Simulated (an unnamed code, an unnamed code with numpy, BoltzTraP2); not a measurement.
## AgI: hole mobility, acoustic against temperature, fitted and tested on a withheld row

The database entry behind the starting cell differs from later determinations by our own check (about 0.3 % short), so it need not match the best structure at ambient conditions.

System: AgI, 1 Ag and 1 I in the cell, space group F-43m. Cell as run: a = 4.489, b = 4.489, c = 4.489 Å, angles 60.0, 60.0, 60.0°, 2 atoms. From the study “AgI: polar coupling, polarons and model mobilities”.

Method: DFT LDA, scalar-relativistic, plane waves, PAW (unnamed code). Settings shared by all rows: cutoff 420 eV. The relaxation-time mobilities include in-scattering, computed again from the inputs after a first pass without it. The continuum model cannot tell whether a carrier traps itself on a few atoms, as holes do in many halides and oxides. Two models stand side by side: the polaron model dresses the carrier and counts polar modes alone, while the relaxation-time model keeps the bare mass and adds acoustic and impurity scattering, so their mobilities need not agree. Hellwarth's formula also reads low where kT is well under the phonon energy, by about 3kT/2ħω. These are closed-form models on parabolic, isotropic bands, good for trends.

Models at n = N_ionised = 1e16 cm^-3; no intervalley or optical deformation scattering.

Results; the value marked ? is withheld:

| temperature (K) | hole mobility, acoustic (cm²/Vs) |
| --- | --- |
| 100 | 1170 |
| 150 | 638 |
| 200 | 414 |
| 300 | ? |
| 400 | 147 |
| 500 | 105 |
| 700 | 63 |

What hole mobility, acoustic should the row at temperature = 300 K hold? Fit a suitable law to the other rows.

**Law.** Phonon-limited mobilities often follow a power of the temperature over a limited range, a straight line of ln μ against ln T. Only rows from 200 K up are used. In symbols, ln μ = c0 + c1 ln T, with hole mobility, acoustic in cm²/Vs.

**Fit.** Least squares on 4 rows: the means are 6.01388 for ln T and 4.95335 for ln μ; the sums about the means are Sxx = 0.841449 and Sxy = -1.26369. So c1 = Sxy/Sxx = -1.5018 and c0 = 4.95335 − c1 × 6.01388 = 13.985.

| temperature (K) | ln T | ln μ | computed | fit | computed − fit |
| --- | --- | --- | --- | --- | --- |
| 200 | 5.2983 | 6.0259 | 414 | 414.9 | -0.9 |
| 400 | 5.9915 | 4.9904 | 147 | 146.5 | 0.5 |
| 500 | 6.2146 | 4.6540 | 105 | 104.8 | 0.2 |
| 700 | 6.5511 | 4.1431 | 63 | 63.2 | -0.2 |

The exponent is c1 = -1.5, so μ goes as T^-1.5 over this range. This recovers the T^(−3/2) law that the deformation-potential formula has built in.

**Prediction.** At temperature = 300 K, ln T = 5.7038, the fit gives ln μ = 5.4190, so the law predicts 225.7 cm²/Vs. The computed value is 226 cm²/Vs, within one unit of its last digit of the prediction. The row lies between fitted rows, so this is an interpolation.

Measured cost of this study's runs, whether or not they are used above (LDA, AgI, 2 atoms), all on 2 threads of Arm Neoverse V2, shared host:

| program | run | k-mesh | cutoff | dense mesh | runs | wall time |
| --- | --- | --- | --- | --- | --- | --- |
| unnamed code | SCF | 6×6×6 | 420 eV | – | 2 | 1.1 to 2.8 s each |
| unnamed code | cell relaxation | 8×8×8 | 420 eV | – | 2 | 4.3 to 11 s each |
| unnamed code | SCF, dense-mesh levels and bands, from a saved state | 8×8×8 | 420 eV | 18×18×18 | 1 | 14 s |
| unnamed code | SCF and states at listed k-points, from a saved state | 8×8×8 | 420 eV | – | 1 | 7.4 s |
| BoltzTraP2 | BoltzTraP2 interpolation and integration | – | – | 18×18×18 | 1 | 4.5 s |
| unnamed code | SCF and states at listed k-points | 6×6×6 | 420 eV | – | 4 | 1.7 to 2.9 s each |
| unnamed code | relaxation of atoms and states at listed k-points | 6×6×6 | 420 eV | – | 2 | 7 to 7.4 s each |
| unnamed code | relaxation of atoms | 6×6×6 | 420 eV | – | 1 | 5.9 s |
| unnamed code | DFPT phonons | 8×8×8 | 420 eV | – | 1 | 57 s |

[Hosts, paths, dates, database ids (printed as entryN), source tags and the programs' standing remarks are cut or masked in the printed files.]
